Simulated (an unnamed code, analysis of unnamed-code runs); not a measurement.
# Vibrations at H_As in AlAs (F-43m)

Which modes are local to H_As in AlAs (F-43m), and how do they shift with mass?

Program: the unnamed code. Level of theory: plane-wave PAW DFT, PBE; finite-displacement force constants among the atoms nearest to a defect, the others at rest; PAW set soft_1. Results are calculated unless marked as measured.

## Step 1: Set-up

The cell holds 54 atoms: 27 Al, 26 As and 1 H. Its edges and angles: a = 12.150 Å, b = 12.150 Å, c = 12.150 Å, α = 60.0°, β = 60.0°, γ = 60.0°. It derives from AlAs (space group F-43m). Nearest the centre at fractional (0.417, 0.417, 0.417): H28 at 1.91 Å, Al33 at 2.33 Å, Al45 at 2.35 Å, Al27 at 2.36 Å, Al29 at 2.38 Å, As40 at 3.89 Å, As16 at 3.90 Å, As26 at 3.98 Å.

The cell's shortest repeat is 12.2 Å.

## Step 2: Vibrational modes, charge 0

Displacing only the atoms next to the defect is far cheaper than the whole cell and serves for modes that stay there; each atom costs up to six self-consistent solves.

The 7 atoms nearest to the defect's light atom are displaced in turn, the others stay at rest.

Input file phon.q0/input.yaml:

```yaml
crystal:
  lattice:
    - [0.0, 8.59147359, 8.59147359]
    - [8.59147359, 0.0, 8.59147359]
    - [8.59147359, 8.59147359, 0.0]
  atoms:
    - { symbol: Al, position: [-0.00347537363, -0.00337331486, 0.00394478805] }
    - { symbol: As, position: [0.07971015654, 0.07972592196, 0.08759487256] }
    - { symbol: Al, position: [-0.00376522646, -0.00344586574, 0.33788756603] }
    - { symbol: As, position: [0.07971620118, 0.07971526678, 0.4215416713] }
    - { symbol: Al, position: [-0.00347342808, -0.00338102871, 0.67147968944] }
    - { symbol: As, position: [0.07987951439, 0.08013463948, 0.75427793361] }
    - { symbol: Al, position: [-0.00028236934, 0.32905768998, 0.00273018076] }
    - { symbol: As, position: [0.08083123163, 0.41343401716, 0.08715345772] }
    - { symbol: Al, position: [-0.0002812536, 0.3290496517, 0.33706591755] }
    - { symbol: As, position: [0.08211651062, 0.4140983212, 0.4215588688] }
    - { symbol: Al, position: [-0.0044232998, 0.33028923499, 0.67135745696] }
    - { symbol: As, position: [0.08213712203, 0.41409567654, 0.75079235092] }
    - { symbol: Al, position: [-0.0039251925, 0.66382475615, 0.00433482759] }
    - { symbol: As, position: [0.08025028274, 0.74668560859, 0.08720080325] }
    - { symbol: Al, position: [0.00189383878, 0.66488919998, 0.33739116486] }
    - { symbol: As, position: [0.09895643966, 0.74051718741, 0.41454475183] }
    - { symbol: Al, position: [0.00190800644, 0.66488407129, 0.6643883496] }
    - { symbol: As, position: [0.08026295817, 0.7466769847, 0.75443353014] }
    - { symbol: Al, position: [0.32903729903, -0.00063834039, 0.00304117363] }
    - { symbol: As, position: [0.41344852703, 0.08065898319, 0.08723424111] }
    - { symbol: Al, position: [0.32904035372, -0.00064297125, 0.33713227219] }
    - { symbol: As, position: [0.41371422931, 0.08235485913, 0.42155619304] }
    - { symbol: Al, position: [0.33001284422, -0.00417469516, 0.67137116392] }
    - { symbol: As, position: [0.41371643581, 0.08236268504, 0.7509531332] }
    - { symbol: Al, position: [0.33048367645, 0.33037687197, 0.00386020087] }
    - { symbol: As, position: [0.41342141263, 0.41344452713, 0.09252683616] }
    - { symbol: Al, position: [0.33275180495, 0.33312276746, 0.34613123082] }
    - { symbol: H, position: [0.52842613438, 0.52765199431, 0.30621313641] }
    - { symbol: Al, position: [0.33277701923, 0.33312577956, 0.65655453385] }
    - { symbol: As, position: [0.41343168295, 0.41344542094, 0.74918368552] }
    - { symbol: Al, position: [0.32988561784, 0.66357416241, 0.00290973984] }
    - { symbol: As, position: [0.41596335336, 0.74830083453, 0.08054354341] }
    - { symbol: Al, position: [0.3624207773, 0.65058146438, 0.32776595942] }
    - { symbol: As, position: [0.41596927966, 0.74827858515, 0.42374273041] }
    - { symbol: Al, position: [0.32990138104, 0.66357271345, 0.67218433723] }
    - { symbol: As, position: [0.41505394241, 0.74568899997, 0.75391134135] }
    - { symbol: Al, position: [0.66380203764, -0.0039301777, 0.00435153034] }
    - { symbol: As, position: [0.74657789543, 0.08042639537, 0.08713486078] }
    - { symbol: Al, position: [0.66446713206, 0.0024072522, 0.33729169386] }
    - { symbol: As, position: [0.74005692147, 0.09956139285, 0.41447746681] }
    - { symbol: Al, position: [0.66446789125, 0.0024159305, 0.66440524532] }
    - { symbol: As, position: [0.74657898141, 0.08043239725, 0.75443827415] }
    - { symbol: Al, position: [0.66355461772, 0.33002998305, 0.00282988128] }
    - { symbol: As, position: [0.74883423447, 0.41604884087, 0.07995723437] }
    - { symbol: Al, position: [0.65189803085, 0.36268731567, 0.32699031372] }
    - { symbol: As, position: [0.7488382165, 0.41604482588, 0.42372197908] }
    - { symbol: Al, position: [0.66356421473, 0.33004103236, 0.67215106223] }
    - { symbol: As, position: [0.74543150626, 0.41543894482, 0.75385627947] }
    - { symbol: Al, position: [0.66650712488, 0.66659590122, -0.0033641188] }
    - { symbol: As, position: [0.74605553746, 0.74604948093, 0.08821441725] }
    - { symbol: Al, position: [0.66651054147, 0.66658881516, 0.33879660945] }
    - { symbol: As, position: [0.75154257473, 0.75205709527, 0.41871448387] }
    - { symbol: Al, position: [0.66567263476, 0.66609864403, 0.66839092515] }
    - { symbol: As, position: [0.75155221308, 0.75205946767, 0.74622543172] }
  host:
    repeats: [3, 3, 3]
    atoms:
      - { symbol: Al, position: [0.0, 0.0, 0.0] }
      - { symbol: As, position: [0.25, 0.25, 0.25] }
basis:
  ecutwfc: 420
  xc_grid: 2
hamiltonian:
  xc: pbe
  pseudopotentials: { kind: paw, paw: { folder: soft_1 } }
kpoints:
  mp_grid: { grid: [1, 1, 1] }
scf:
  occupations: { method: fermi_dirac, width: 0.01 }
  max_iter: 80
output: {}
checkpoint:
  read: "../q0.relax_smeared.run"
  write: "../phon.q0.run"
  compress: false
  write_wavefunctions: false
  write_every: 100000
phonons:
  supercell: [1, 1, 1]
  displaced_sites: [27, 31, 32, 33, 43, 44, 45]
```

Launch:

```console
$ dft run input.yaml --threads 4 --pin off --max-ram 7536MiB --backend cpu --events-out ev --progress --plain --runs-dir out
```

Numbers of over 12 decimals in the logs are rounded to 6 here.

Log:

```text
[... repeated set-up lines and file paths are left out, and long positions are rounded to six places ...]
Engine: dft, aarch64-unknown-linux-gnu
Pseudopotentials: kind: paw
Pseudopotential: Al, paw, valence charge 3, recommended cutoff 420 eV (normal), soft_1/Al.paw
Pseudopotential: As, paw, valence charge 15, recommended cutoff 420 eV (normal), soft_1/As.paw
Pseudopotential: H, paw, valence charge 1, recommended cutoff 420 eV (normal), soft_1/H.paw
Functional definition: PBE
  parameter kappa = 0.804
  parameter beta = 0.066725
  exchange = pbe_x(kappa = kappa, mu = beta*pi^2/3)
  correlation = pbe_c(beta = beta)
Crystal: 54 atoms, lattice volume = 1268.332 Å³
Basis set: ecut = 420 eV, 24933 PW (Γ), exchange–correlation on 180×180×180 points (8 copies of the dense FFT grid, shifted against one another)
Bands: 290, of which v1, the nominal top of the filled ones, is band 236 counted from 1 (235 counted from 0)
Symmetry: 1 space group operations
k-points: 1
Non-local potential: Al, projectors of the file, l = 0: 2, l = 1: 2, l = 2: 1
Non-local potential: As, projectors of the file, l = 0: 2, l = 1: 2, l = 2: 3, l = 3: 1
Non-local potential: H, projectors of the file, l = 0: 2, l = 1: 1
PAW form: soft (Blöchl's): semilocal exchange-correlation on the pseudo side does not see the compensation charge
PAW one-centre angular grid: Al, 110 points (default); XC on 64 Gauss nodes
PAW one-centre angular grid: As, 590 points (default); XC on 64 Gauss nodes
PAW one-centre angular grid: H, 110 points (default); XC on 64 Gauss nodes
Initial density: read from a saved state, or passed on in memory by an earlier SCF of this step, an earlier step, the calling program or the single point that the run made first
Stability of the state it starts from, as read at its close in the unpolarized treatment: not read negative (Ritz values of 1 − χ₀K, real part plus size of imaginary part, from 1.0 to 1.3, by its mixing steps under no symmetry)
Initial wavefunctions: those read from a saved state, or passed on in memory by an earlier step or the calling program
Functional: x = pbe(κ = 0.804, μ = 0.219515), c = pbe(β = 0.066725)
iter 1 solved again at ethr=4.18e-12 eV; its pass at ethr=3.10e-3 eV (dr2=1.97e-8 eV) is discarded
SCF iter   1: F=—  HF=-140801.095142 eV  |F-HF|=—  |Δ(HF+E_count)|=         —  Δρ=9.75e-7  dr2=1.97e-8  ethr=4.18e-12  ⟨swp⟩=3.0  Hψ=824  notcnv=0
preconditioner: auto → Resta (q_TF=auto, 2.314 Å⁻¹)  ε∞=4.8  [insulator: Δε(μ)=1.715 eV  Ē_g=7.772 eV  σ=0.010 eV  W_gap=1.00  n_scr=282 (ndim 8)  ℏωp=15.2 eV  f_vac=0.014  D(μ)=0.00/eV (n_scr^D=0)  ε∞_Penn≈4.8]
SCF iter   2: F=—  HF=-140801.095142 eV  |F-HF|=—  |Δ(HF+E_count)|=   9.14e-9  Δρ=6.70e-7  dr2=9.44e-9  ethr=4.18e-12  ⟨swp⟩=2.0  Hψ=345  notcnv=0
SCF iter   3: F=—  HF=-140801.095142 eV  |F-HF|=—  |Δ(HF+E_count)|=   9.90e-9  Δρ=1.81e-7  dr2=6.79e-10  ethr=2.00e-12  ⟨swp⟩=2.0  Hψ=483  notcnv=0
SCF iter   4: F=-140801.095142 eV  HF=-140801.095142 eV  |F-HF|=5.82e-11  |Δ(HF+E_count)|=  4.07e-10  Δρ=5.75e-8  dr2=4.27e-11  ethr=1.00e-12  ⟨swp⟩=3.0  Hψ=1270  notcnv=0
SCF 1 converged in 4 iterations: F = -140801.095142 eV  dr2 = 4.27e-11
[...]
SCF 2 converged in 8 iterations: F = -140801.095130 eV  dr2 = 1.69e-12
[...]
SCF 3 converged in 6 iterations: F = -140801.095104 eV  dr2 = 3.74e-12
[...]
SCF 4 converged in 8 iterations: F = -140801.095105 eV  dr2 = 1.53e-12
[...]
SCF 5 converged in 6 iterations: F = -140801.095129 eV  dr2 = 4.31e-12
[...]
SCF 6 converged in 8 iterations: F = -140801.095133 eV  dr2 = 1.15e-12
[...]
SCF 7 converged in 6 iterations: F = -140801.095117 eV  dr2 = 4.40e-12
[...]
SCF 8 converged in 8 iterations: F = -140801.095113 eV  dr2 = 7.21e-13
[...]
SCF 9 converged in 5 iterations: F = -140801.095111 eV  dr2 = 5.12e-12
[...]
SCF 10 converged in 8 iterations: F = -140801.095111 eV  dr2 = 9.56e-13
[...]
SCF 11 converged in 5 iterations: F = -140801.095109 eV  dr2 = 5.15e-12
[...]
SCF 12 converged in 8 iterations: F = -140801.095109 eV  dr2 = 1.04e-12
[...]
SCF 13 converged in 5 iterations: F = -140801.095118 eV  dr2 = 5.50e-12
[...]
SCF 14 converged in 8 iterations: F = -140801.095111 eV  dr2 = 9.29e-13
[...]
SCF 39 converged in 6 iterations: F = -140801.095112 eV  dr2 = 2.04e-12
[...]
SCF 40 converged in 8 iterations: F = -140801.095107 eV  dr2 = 9.22e-13
[...]
SCF 41 converged in 6 iterations: F = -140801.095113 eV  dr2 = 2.05e-12
[...]
SCF 42 converged in 8 iterations: F = -140801.095109 eV  dr2 = 1.00e-12
[...]
SCF 43 converged in 6 iterations: F = -140801.095118 eV  dr2 = 2.02e-12
SCF converged after 4 iterations
Free energy (F): -140801.095142 eV
Harris-Foulkes:  -140801.095142 eV  (|F-HF|=5.82e-11)
Internal energy: -140801.095142 eV  (E = F + TS)
E sigma→0 (E₀):  -140801.095142 eV
Fermi energy:    6.623368 eV
--- Per-component energies (eV) ---
  E_band       = -7204.435794
  E_kinetic    = 3176.007862
  E_local      = -63994.623552  (includes V_loc(G=0)·N_el)
  E_nonlocal   = -9959.906519
  E_hartree    = 34654.002554
  E_xc         = -2851.786221
  E_vxc        = -2710.057853  (∫ρ·V_xc dr)
  E_paw        = -65029.082135  (= ΣΔE_a)
  E_vpaw       = -3023.860291  (= ΣTr[D̂ρ^β])
  E_aug_tail   = -0.001174  (compensation charges beyond the density's cutoff)
  E_ewald      = -36795.705957
  E_smearing   = -0.000000  (= −TS)
  E_closure    = 0.000000  (closes the sum)
  Σ components = -140801.095142   (vs F -140801.095142, Δ=0.00e0)
--- Forces (eV/Å), atoms counted from 1 ---
  atom   1  Al    -0.00013874    -0.00032334    -0.00013756
  atom   2  As     0.00011155     0.00050226    -0.00061301
  [... 13 atoms left out ...]
  atom  16  As    -0.00223905     0.00196151     0.00026838
  [... 5 atoms left out ...]
  atom  22  As    -0.00144918    -0.00103764    -0.00002068
  [... 3 atoms left out ...]
  atom  26  As    -0.00007297    -0.00007244     0.00011056
  atom  27  Al     0.00159397     0.00234342     0.00151218
  atom  28  H      0.00103865    -0.00042868    -0.00119922
  atom  29  Al    -0.00205692    -0.00191072     0.00127691
  atom  30  As    -0.00002002     0.00013883     0.00005494
  [... 2 atoms left out ...]
  atom  33  Al     0.00526487    -0.00490678     0.00330697
  [... 6 atoms left out ...]
  atom  40  As     0.00074703    -0.00092605     0.00031226
  [... 4 atoms left out ...]
  atom  45  Al    -0.00416450     0.00372327     0.00038753
  [... 9 atoms left out ...]
  max |Σ_I F_I| component: 2.11e-6 eV/Å
--- Band table (eV) ---
  k-point 0: bands = ["-28.7687", "-28.7682", "-28.7569", "-28.7568", [... 282 left out ...] "10.5151", "10.5649", "10.5837", "10.6232"]
--- Phonons: 42 displaced members + reference (amplitude 0.0025 Å, Σ member SCF iterations 283) ---
  symmetry images taken by strict's conditions (phonons.symmetry_images: auto; settled by no image being taken that strict refuses)
  force constants formed among 7 of 54 sites (H 27, As 31, Al 32, As 33, As 43, Al 44, As 45); the other 47 at rest. The modes move the named sites alone.
  the frequencies, the zero-point energy and the sums are of the block with the acoustic sum rule laid on its rows. Row sums over every site: 2.6e-4 eV/Å² at the most
  transpose residual: 3.8e-5 eV/Å²
  largest component of a force at the reference: 5.3e-3 eV/Å on a named site, 2.3e-3 eV/Å on a site at rest
  frequencies among the named sites at Γ of the cell (cm⁻¹): 88.28 119.11 127.18 134.58 168.51 178.53 184.58 186.50 187.60 188.38 189.79 196.14 197.21 235.35 255.37 269.37 341.93 345.18 588.63 686.15 1305.99
  unstable modes among the named sites: 0
  frequencies as built, with no sum rule (cm⁻¹): 88.28 119.11 127.18 134.58 168.51 178.53 184.58 186.50 187.60 188.38 189.79 196.14 197.21 235.35 255.37 269.37 341.94 345.18 588.65 686.16 1305.98
  zero-point energy: 0.382760 eV/cell   skipped modes (ω ≤ 0): 0
  not written: the harmonic force-constant file, the file of eigenvectors (these modes' are written with the force constants), the density of states and the dispersion, which are of every site
```

Wall time 5.4 min (4 threads of Arm Neoverse V2, shared host); peak memory 1.6 GiB.

Frequencies (cm⁻¹): 88, 119, 127, 135, 169, 179, 185, 186, 188, 188, 190, 196, 197, 235, 255, 269, 342, 345, 589, 686, 1306.

The highest modes, neighbours within 0.3 cm⁻¹ together, with the atoms that hold the largest share of the mass-weighted motion:

| mode (cm⁻¹) | modes | mostly on | share |
| --- | --- | --- | --- |
| 1306 | 1 | H28 | 0.99 |
| 686 | 1 | H28 | 0.99 |
| 589 | 1 | H28 | 0.90 |
| 345 | 1 | 2 Al atoms | 0.84 |
| 342 | 1 | 2 Al atoms | 0.81 |
| 269 | 1 | 2 Al atoms | 0.73 |
| 255 | 1 | 2 Al atoms | 0.66 |
| 235 | 1 | 2 Al atoms | 0.81 |
| 197 | 1 | 4 As atoms | 0.99 |
| 196 | 1 | 4 As atoms | 0.74 |
| 190 | 1 | 4 As atoms | 0.96 |
| 188 | 1 | 4 As atoms | 0.80 |

Displacements in the mode at 1306 cm⁻¹, the longest set to 1:

| atom | x | y | z |
| --- | --- | --- | --- |
| H28 | 0.71 | -0.71 | 0.00 |

The same force constants with one atom's mass changed (harmonic; one of equivalent atoms and modes; a selection: the three modes with most weight on each atom were tried, and rows pass where the shift fits the atom's share). 0.113 u is the muon, whose zero-point motion makes the harmonic value poor.

| atom | mass (u) | new mass (u) | mode (cm⁻¹) | with the new mass (cm⁻¹) | old over new |
| --- | --- | --- | --- | --- | --- |
| H28 | 1.008 | 0.113 | 1306 | 3877 | 0.337 |
| H28 | 1.008 | 0.113 | 686 | 2036 | 0.337 |
| H28 | 1.008 | 2.014 | 1306 | 928 | 1.407 |
| H28 | 1.008 | 2.014 | 686 | 489 | 1.404 |
| H28 | 1.008 | 2.014 | 589 | 441 | 1.336 |
| H28 | 1.008 | 3.016 | 1306 | 763 | 1.713 |
| H28 | 1.008 | 3.016 | 686 | 404 | 1.696 |
| H28 | 1.008 | 3.016 | 589 | 385 | 1.529 |

## Step 3: Summary of results

| Property | Result |
| --- | --- |
| atoms displaced | 7 |
| highest modes | 1306, 686, 589, 345 cm⁻¹ |
| highest mode lies on | H28, share 0.99 |

**Reading.** The highest mode among the displaced atoms lies at 1306 cm⁻¹, with a share of 0.99 on H28. More than 3 % above the host's highest zone-centre mode (382 cm⁻¹, from a linear-response run of the host's unit cell, which may be at another functional or a lower cutoff, so it is good to some per cent) lie 1306 cm⁻¹ (H28), 686 cm⁻¹ (H28), 589 cm⁻¹ (H28). A mode above the host's spectrum can't spread into the crystal, and holding atoms can only lower the highest mode, so that one is local unless the host has higher modes off the zone centre. In the relaxed cell the nearest neighbours of H28 are Al45 at 1.79 Å, Al33 at 1.79 Å and As44 at 3.05 Å. Whether the electrons beyond those of H⁺ bind to the hydrogen or fill the cell's lowest conduction state wasn't tested here; in the second case these are the modes of H⁺ beside free electrons. Deuterium moves the 1306 cm⁻¹ mode to 928 cm⁻¹, a ratio of 1.407 against √2 = 1.414 for a hydrogen on a fixed wall. Limits: harmonic modes at zero temperature, the far atoms held, one cell of 54 atoms sampled at the zone centre, and PBE's own bond lengths, which move frequencies by a few per cent.

[Logs are printed without paths, hosts, clocks, repeated set-up lines and the standing remarks that a program may print on its own settings, such as how far it seeks lower states.]

[Hosts, paths, dates, database ids (printed as entryN), source tags and the programs' standing remarks are cut or masked in the printed files.]

[For some hosts the program warned that the k-mesh of the response run may be too coarse for force constants and the static dielectric constant; such warnings are not shown here.]
